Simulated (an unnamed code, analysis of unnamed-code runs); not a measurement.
# Cu_Nb in NbPO5 (P4/nmm), charge −2, part 2 of 2

Aim: the structure, spin and electronic states of Cu_Nb in NbPO5 (P4/nmm) with charge −2. The model is a cell of 56 host atoms with 1 Nb taken out and 1 Cu put in.

unnamed code; plane-wave PAW DFT, LDA; relaxation and single points of a defect supercell at fixed charge in a uniform background.

So far: The structure; Relaxation, LDA.

In doubt: warnings of the run leave room for a lower electronic state (step 2), so energies may not be the lowest and differences between runs may mislead.

### Step 2. Relaxation, LDA (continued)

Level of this step: plane-wave PAW DFT, LDA; relaxation of all atoms of a defect supercell at fixed charge in a uniform background (unnamed code).

Step by step (22 of 29):

| step | energy less that of the first step (eV) | largest force component (eV/Å) |
| --- | --- | --- |
| 1 | 0.0000 | 6.3558 |
| 2 | -1.1712 | 4.0056 |
| 4 | -1.9173 | 0.9361 |
| 5 | -1.9853 | 0.8092 |
| 6 | -2.0728 | 0.8590 |
| 8 | -2.1949 | 0.6877 |
| 9 | -2.1965 | 0.3599 |
| 10 | -2.2282 | 0.3261 |
| 12 | -2.2388 | 0.0622 |
| 13 | -2.2411 | 0.0213 |
| 14 | -2.2416 | 0.0200 |
| 16 | -2.2420 | 0.0572 |
| 17 | -2.2429 | 0.0398 |
| 18 | -2.2437 | 0.0709 |
| 20 | -2.2361 | 0.1374 |
| 21 | -2.2489 | 0.0500 |
| 22 | -2.2450 | 0.1209 |
| 24 | -2.2501 | 0.0973 |
| 25 | -2.2507 | 0.0311 |
| 26 | -2.2514 | 0.0160 |
| 28 | -2.2515 | 0.0220 |
| 29 | -2.2517 | 0.0073 |

Relaxation steps 16, 20, 22, 24, 28 were tried and not accepted.

The atoms that moved most (Å, from the sites as typed, ahead of the random displacement, the mean shift of all atoms taken out):

| atom | dx | dy | dz | length |
| --- | --- | --- | --- | --- |
| Cu3 | -0.025 | -0.023 | -0.442 | 0.443 |
| O41 | -0.245 | 0.273 | 0.236 | 0.437 |
| O42 | -0.237 | 0.180 | -0.015 | 0.298 |
| O14 | -0.199 | 0.172 | 0.001 | 0.263 |
| Nb31 | 0.019 | -0.031 | -0.230 | 0.232 |
| O13 | -0.039 | 0.190 | -0.077 | 0.209 |
| O45 | -0.089 | -0.050 | 0.170 | 0.199 |
| O37 | 0.080 | 0.054 | 0.084 | 0.128 |

The largest force component ends at 0.0073 eV/Å, within the tolerance of 0.01 eV/Å. The energy fell by 2.25 eV, counted from the randomly displaced start.

Neighbours of Cu3 at the end:

| atom | distance (Å) |
| --- | --- |
| O13 | 1.864 |
| O11 | 1.945 |
| O9 | 1.949 |
| O19 | 1.961 |
| O17 | 1.961 |
| O41 | 2.444 |
| P6 | 3.201 |
| P8 | 3.210 |
| P5 | 3.211 |
| P7 | 3.213 |

### Step 3. Single point on the relaxed structure

The relaxed structure is kept and the sampling changed to a 2×2×2 shifted mesh. This run also reports how far each state near the gap is spread.

The sampling is now a 2×2×2 shifted mesh.

Input file qm2.point/input.yaml:

```yaml
crystal:
  checkpoint: "../qm2.relax_smeared.run"
  host: checkpoint
total_charge: -2
basis:
  ecutwfc: 420
  xc_grid: 2
hamiltonian:
  xc: lda
kpoints:
  mp_grid: { grid: [2, 2, 2], shift: [0.5, 0.5, 0.5] }
scf:
  occupations: { method: fermi_dirac, width: 0.01 }
  max_iter: 80
output:
  forces: true
  eigenvalues: true
  charged_corrections:
    epsilon: [4.22, 4.22, 4.06]
    static_epsilon: [14.19, 14.19, 7.81]
    defect_position: [0.251882, 0.250696, 0.389879]
  eigenstates: { localisation: true }
  populations: true
  band_densities: [{ bands: [v1, v1] }, { bands: [c1, c1] }]
  write_density: true
  write_potential: true
  volumetric_format: npy
  elf: true
checkpoint:
  write: "../qm2.point.run"
  compress: false
  write_wavefunctions: false
  write_every: 100000
```

The run is started by

```
$ dft run input.yaml --threads 4 --pin off --max-ram 7536MiB --backend cpu --events-out ev --progress --plain --runs-dir out
```

Numbers of over 12 decimals in the logs are rounded to 6 here.

The log of the run:

```text
[...]
crystal.checkpoint: the structure is that of <dir>, a `relax` run, at its step 29: its result, under lda at a charge of -2 e; 56 atoms read, 0 with a starting moment; no density is read with it (checkpoint.read); crystal.structure_sha256 for this input is
[...]
Crystal: 56 atoms, lattice volume = 653.895 Å³
Basis set: ecut = 420 eV, 12751 PW (Γ), exchange–correlation on 128×128×108 points (8 copies of the dense FFT grid, shifted against one another)
Bands: 252, of which v1, the nominal top of the filled ones, is band 196 counted from 1 (195 counted from 0)
Symmetry: 1 space group operations
[...]
k-points: 4 of 8 (time reversal used)
[...]
SCF iter   1: F=—  HF=-65688.783424 eV  |F-HF|=—  |Δ(HF+E_count)|=         —  Δρ=3.50e-2  dr2=5.95e0  ethr=1.77e-3  ⟨swp⟩=6.0  Hψ=4235  notcnv=0  defer=172
[...]
SCF iter  19: F=-65687.508811 eV  HF=-65687.508811 eV  |F-HF|=6.82e-8  |Δ(HF+E_count)|=   2.32e-8  Δρ=3.72e-6  dr2=7.14e-8  ethr=2.55e-11  ⟨swp⟩=20.2  Hψ=9260  notcnv=0
SCF 1 converged in 19 iterations: F = -65687.508811 eV  dr2 = 7.14e-8
[...]
SCF converged after 19 iterations
Free energy (F): -65687.508811 eV
[...]
Internal energy: -65687.487987 eV  (E = F + TS)
E sigma→0 (E₀):  -65687.498399 eV
Entropy (-TS):   -0.020824 eV (-0.372 meV/atom)
Fermi energy:    6.755572 eV
[...]
--- Forces (eV/Å), atoms counted from 1 ---
  atom   1  Nb    -0.17616057     0.78666159     0.33546951
  atom   2  Nb    -0.74369222     0.39562020     0.32962799
  atom   3  Cu    -0.10038717     0.04899771     0.29086027
  [... 2 atoms left out ...]
  atom   6  P     -0.03859115    -0.17960404     0.15644996
  atom   7  P      0.18801518     0.03383728     0.16389345
  atom   8  P     -0.15282530     0.04581756     0.19479097
  atom   9  O     -0.00389666     0.27078988    -0.11224034
  [... 1 atom left out ...]
  atom  11  O      0.01467639    -0.27890065    -0.08503869
  [... 1 atom left out ...]
  atom  13  O      0.09139465    -0.03518638    -0.36342555
  [... 3 atoms left out ...]
  atom  17  O     -0.29744151    -0.00801932    -0.14456130
  [... 1 atom left out ...]
  atom  19  O      0.26239475     0.01054373    -0.08770208
  [... 21 atoms left out ...]
  atom  41  O      0.42813387    -0.16838487    -0.51669827
  [... 15 atoms left out ...]
  max |Σ_I F_I| component: 5.11e-5 eV/Å
[...]
F Makov-Payne    = n/a  (the rows are of the electrons' constant alone; dft place-levels tells what screens the charge)
[...]
--- Band table (eV) ---
[...]
[... further k-points left out ...]
--- Löwdin populations: 56 sites ---
  site symbol       q [e]
     0     Nb     11.5105
     1     Nb     11.5108
     2     Cu     17.6534
  [... 2 atoms left out ...]
     5      P      2.8366
     6      P      2.8365
     7      P      2.8358
     8      O      6.7863
  [... 1 atom left out ...]
    10      O      6.7903
  [... 1 atom left out ...]
    12      O      6.6553
  [... 3 atoms left out ...]
    16      O      6.7889
  [... 1 atom left out ...]
    18      O      6.7940
  [... 21 atoms left out ...]
    40      O      6.5293
  [... 15 atoms left out ...]
  spilling = 0.010984 (of n_electrons = 392.000000)
--- Band densities, each state counted as filled ---
  window                                       electrons  max residual (eV)  cut levels
  bands: [v1, v1]                               2.000000             4.3e-9           0
  bands: [c1, c1]                               2.000000             1.3e-8           0
```

Elapsed: 31 s, on 4 threads of Intel Xeon 6975P-C (Granite Rapids), shared host; peak memory 3.1 GiB.

The column dr2 measures how far the density is from self-consistency, as an energy; F and HF (Harris–Foulkes) agree once it is small.

Under LDA at a 2×2×2 shifted mesh the largest force component on this structure is 0.84 eV/Å, so it isn't at rest in these settings.

States next to the filling edge at the first k-point, on the run's own zero (eigenstates.tsv). The participation number counts the atoms that a state is spread over, of 56; bands count from 0.

| spin | band | energy (eV) | occupation | participation | largest share on | share |
| --- | --- | --- | --- | --- | --- | --- |
| both | 191 | 5.632 | 2.00 | 6.1 | Cu3 | 0.36 |
| both | 192 | 5.756 | 2.00 | 12.4 | O19 | 0.15 |
| both | 193 | 5.877 | 2.00 | 2.9 | O13 | 0.55 |
| both | 194 | 5.897 | 2.00 | 2.9 | O13 | 0.54 |
| both | 195 | 6.744 | 1.54 | 3.8 | Cu3 | 0.47 |
| both | 196 | 6.770 | 0.37 | 4.2 | Cu3 | 0.42 |
| both | 197 | 8.879 | 0.00 | 6.9 | Nb30 | 0.30 |
| both | 198 | 8.916 | 0.00 | 6.5 | Nb32 | 0.30 |
| both | 199 | 9.048 | 0.00 | 7.6 | Nb4 | 0.32 |
| both | 200 | 9.132 | 0.00 | 15.1 | Nb31 | 0.14 |
| both | 201 | 9.158 | 0.00 | 6.5 | Nb1 | 0.31 |

Valence electrons by atom (Löwdin), nearest atoms first, with the excess over far atoms of the same element, which can also hold differences between inequivalent host sites (the log counts sites from 0):

| atom | distance from the centre (Å) | electrons | excess |
| --- | --- | --- | --- |
| Cu3 | 0.44 | 17.653 | - |
| O9 | 1.92 | 6.786 | 0.146 |
| O19 | 1.93 | 6.794 | 0.154 |
| O11 | 1.97 | 6.790 | 0.150 |
| O17 | 1.98 | 6.789 | 0.149 |
| O41 | 2.00 | 6.529 | -0.111 |
| O13 | 2.31 | 6.655 | 0.015 |
| P6 | 3.29 | 2.837 | 0.028 |

ELF in the ab plane at fractional z = 0.390, through the centre, with atoms of Cu and Nb and O within 0.45 Å of it. It is the smooth field of the valence electrons, not physical close to the nuclei.

Ten even steps from '0' (0.01) to '9' (0.85), each cell a mean:
```
3222000034422699971058987
5100000000014888982169889
7100034410004998961159889
6100489862003799634436999
2003798895100354378863576
0004895797100011484583111
0003798896101342386783221
1001589862005898447744786
4000135420017998832248998
4100000000016978961289789
3122100000114899950389997
2477630024532467620168874
4899960169974221100013432
7978960289887310000000012
7988940289789400035520002
5898511159998400489973001
1343123215775102798896100
0000134311110003895697200
3542123211210002798896100
8997312136874000378873003
9989710389997200024420005
8879820698797200000000014
6899720699886211100000112
3577400489863356630014542
```
Columns run along a (9.1 Å), rows up along b (9.1 Å). Atoms in or near the plane, at fractional coordinates: Cu at (0.25, 0.25), Nb at (0.75, 0.75), O at (0.41, 0.39), O at (0.91, 0.90), O at (0.09, 0.11), O at (0.59, 0.61), O at (0.26, 0.76), O at (0.75, 0.27), O at (0.11, 0.41), O at (0.60, 0.91), O at (0.39, 0.09), O at (0.89, 0.59).

Electrostatic potential energy in the ab plane at fractional z = 0.390, through the centre, with atoms of Cu and Nb and O within 0.45 Å of it. With pseudopotentials it is smooth inside the atoms' cores, unlike the true potential.

Values in eV, 13 rows by 16 columns, each cell a mean:
```
  7  10  12  13  13  13  11   8   3 -19  -9  10  11   6 -15  -6
 11  12  12  12  11  12  12  11   6 -22 -15  -1  -2  -4 -30 -13
 13  13  11 -12 -29  -1  12  13  12   8 -10 -36 -38 -17   4  11
 13  12  11 -10 -26   0  12  13  12   7 -14 -39 -39 -22   6  12
 11  12  12  12  11  12  12  12   0 -24 -10 -10 -12  -8 -16   3
  8  10  12  13  13  13  11   8  -3 -24  -4  10  10  -7 -30  -6
  4  -3   3  13  14  12   6   4   5   8  12  13  13  11   7   5
  3 -31 -24   9  12   1 -31 -17   9  11  12  13  13  13  11  10
 12   1   0  -2  -4   2 -13  -1  13  13  12  -3  -6  10  13  13
 14  12   3 -29 -35  -5  11  13  14  13   8 -28 -33   3  13  13
  9  -4   2  -9 -13   2   5  12  13  13  12   3   1  11  13  13
 -7 -34 -11  11  10 -11 -33  -6  10  11  12  12  12  12  12  10
  3  -1   9  13  13   4 -11   1   6   9  12  13  13  12  10   6
```
Columns run along a (9.1 Å; values clipped at the 3rd and 97th percentile), rows up along b (9.1 Å). Atoms in or near the plane, at fractional coordinates: Cu at (0.25, 0.25), Nb at (0.75, 0.75), O at (0.41, 0.39), O at (0.91, 0.90), O at (0.09, 0.11), O at (0.59, 0.61), O at (0.26, 0.76), O at (0.75, 0.27), O at (0.11, 0.41), O at (0.60, 0.91), O at (0.39, 0.09), O at (0.89, 0.59).

Valence density in the ab plane at fractional z = 0.390, through the centre, with atoms of Cu and Nb and O within 0.45 Å of it. It is the smooth field of the valence electrons, not physical close to the nuclei.

Values in units of 1e0 e/Å³, 13 rows by 16 columns, each cell a mean:
```
0.3 0.1 0.1 0.0 0.0 0.1 0.2 0.2 0.7 2.9 1.9 0.3 0.1 0.7 2.5 1.5
0.3 0.0 0.1 0.2 0.3 0.1 0.0 0.1 0.7 3.2 2.2 0.6 0.4 1.2 4.1 2.3
0.1 0.0 0.2 2.2 4.3 1.2 0.1 0.0 0.1 0.3 0.9 3.3 3.7 1.3 0.6 0.3
0.0 0.0 0.2 2.0 3.9 1.1 0.1 0.0 0.1 0.4 1.0 4.0 4.4 1.5 0.3 0.1
0.1 0.0 0.1 0.2 0.3 0.1 0.0 0.1 1.1 3.5 1.6 0.8 0.9 1.3 2.6 0.9
0.2 0.1 0.1 0.0 0.0 0.0 0.1 0.2 1.2 3.4 1.4 0.2 0.2 1.7 4.3 1.5
0.5 1.3 1.0 0.2 0.1 0.2 0.6 0.5 0.3 0.3 0.2 0.0 0.1 0.2 0.5 0.4
0.8 4.5 3.6 0.5 0.2 1.1 4.6 2.6 0.3 0.1 0.0 0.1 0.1 0.1 0.1 0.1
0.3 1.1 1.0 0.7 0.8 0.8 2.4 1.4 0.2 0.1 0.2 1.3 1.6 0.3 0.1 0.0
0.1 0.1 0.4 4.8 7.1 0.8 0.2 0.1 0.0 0.0 0.5 4.1 5.0 0.8 0.1 0.0
0.5 1.5 0.8 1.3 1.7 0.6 0.7 0.3 0.1 0.0 0.2 0.8 1.0 0.3 0.0 0.1
1.6 5.2 2.1 0.3 0.3 2.1 5.0 1.6 0.2 0.1 0.0 0.1 0.1 0.0 0.0 0.2
0.6 1.2 0.5 0.1 0.1 1.0 2.2 0.9 0.3 0.3 0.2 0.1 0.0 0.1 0.2 0.3
```
Columns run along a (9.1 Å), rows up along b (9.1 Å). Atoms in or near the plane, at fractional coordinates: Cu at (0.25, 0.25), Nb at (0.75, 0.75), O at (0.41, 0.39), O at (0.91, 0.90), O at (0.09, 0.11), O at (0.59, 0.61), O at (0.26, 0.76), O at (0.75, 0.27), O at (0.11, 0.41), O at (0.60, 0.91), O at (0.39, 0.09), O at (0.89, 0.59).

From the caveats of place-levels on the LDA run of this state at a 2×2×2 shifted mesh, each cut to its opening words:

- charge −2: it parts from the run at its places by a charge that spreads by about 2.2 Å along one vector (1.6 Å or more is wide), by its potential at epsilon [4.22, 4.22, [...]
- charge −2: its alignment with the host at atomic sites is doubtful: the mean over the far sites moves by +0.1087 eV from their farther parts to their nearer, more than [...]
- charge −2: the host's ions (past the first shell or, of a walk that freed a part, those that it held) aren't shown at rest: they stand up to 0.309 Å off their sites, 1.00 [...]
- charge −2: the far atoms show a dipole or second moment of the defect's charge, for which the correction takes or leaves out 0.078 eV: further moments aren't read, and [...]
- charge −2: its displacements don't fall off away from the defect: farther atoms stand 0.091 Å off the host's places

### Step 4. Summary of results

```
charge                                                                 : −2
total moment                                                           : none, the run has no spin polarisation
energy over the lowest state of this charge, uncorrected               : 0.43 eV
energy gained in the first finished relaxation of this state as set up : 2.25 eV, from the randomly displaced start
largest displacement from the ideal sites                              : 0.44 Å
neighbours of Cu3                                                      : O 1.86, O 1.95, O 1.95, O 1.96, O 1.96, O 2.44 Å
move of Cu3 off its site                                               : 0.44 Å
states at the filling edge                                             : filled in part
```

At charge −2 the cell relaxes by 2.25 eV from its start (a figure that depends in part on that start) in its first finished relaxation; after the last one (LDA) atoms stand up to 0.44 Å from the ideal sites. place-levels (LDA) holds charge −2 at 2 μB (lowest) and 0 μB (0.42 eV over the lowest). Another run of this charge, with another spin or start, lies 0.43 eV lower under LDA at a 2×2×2 shifted mesh, so this is not the ground state. The energy fell by 2.252 eV from the randomly displaced start; against the sites as typed, Cu3 ends farthest off, by 0.44 Å, once the mean shift is taken out. Under LDA at a 2×2×2 shifted mesh, some levels at the filling edge are filled in part, under a smearing of 0.01 eV. Limits: the images are only 8.0 Å apart; LDA makes the gap too small and tends to spread out bound carriers; force components of up to 0.84 eV/Å remain in a run at the final settings.

[Logs are printed without paths, hosts, clocks, repeated set-up lines and the standing remarks that a program may print on its own settings, such as how far it seeks lower states.]

[Hosts, paths, dates, database ids (printed as entryN), source tags and the programs' standing remarks are cut or masked in the printed files.]

[A defect's name tells the site on which it was built; relaxed atoms can leave that site.]

[For some hosts the program warned that the k-mesh of the response run may be too coarse for force constants and the static dielectric constant; such warnings are not shown here.]
